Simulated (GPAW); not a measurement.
Planning a run of GPAW 26.7.0 on PtS2. The input:

```python
import json
import numpy as np
from gpaw.mpi import world
from gpaw.response.g0w0 import G0W0

gw = G0W0('full.gpw',
    filename='gw',
    kpts=[0, 5, 6],
    bands=(12, 16),
    ecut=24,
    nbands=39,
    truncation='2D',
    integrate_gamma='sphere',
    q0_correction=True,
    frequencies={'type': 'nonlinear', 'domega0': 0.15, 'omega2': 15.0},
    eta=0.1,
    nblocksmax=True)
gw.calculate()
res = {mode: {k: v for k, v in r.items() if k != 'sigma_eskwn'}
       for mode, r in gw.all_results.items()}

if world.rank == 0:
    with open('result.json', 'w') as f:
        json.dump(res, f, default=lambda x: x.tolist())
```

```sh
mpirun -n 4 gpaw python run.py
```

The stored states that it reads are on a 12×12×1 mesh. The cell holds 3 atoms: 1 Pt and 2 S. Its edges and angles: a = 3.549 Å, b = 3.549 Å, c = 13.500 Å, α = 90.0°, β = 90.0°, γ = 120.0°. It derives from PtS2. Vacuum lies along c.

Question: How long will it take on 4 MPI ranks of Arm Neoverse V2, shared host, and how much memory?

It took 2 min; on shared hardware allow 60 s to 4 min. Peak host memory was 2.4 GiB.

The screening grows as filled bands × empty bands × pairs of k points, times the square of the screening basis for the matrix.

[Paths, hosts, dates, memory and timing lines, banners, echoed tables and standing remarks are left out of the program output.]

[Logs are printed without paths, hosts, clocks, repeated set-up lines and the standing remarks that a program may print on its own settings, such as how far it seeks lower states.]

[Runs of the session that timed out or met a known fault of the program may be left out.]

[Hosts, paths, dates, database ids (printed as entryN), source tags and the programs' standing remarks are cut or masked in the printed files.]
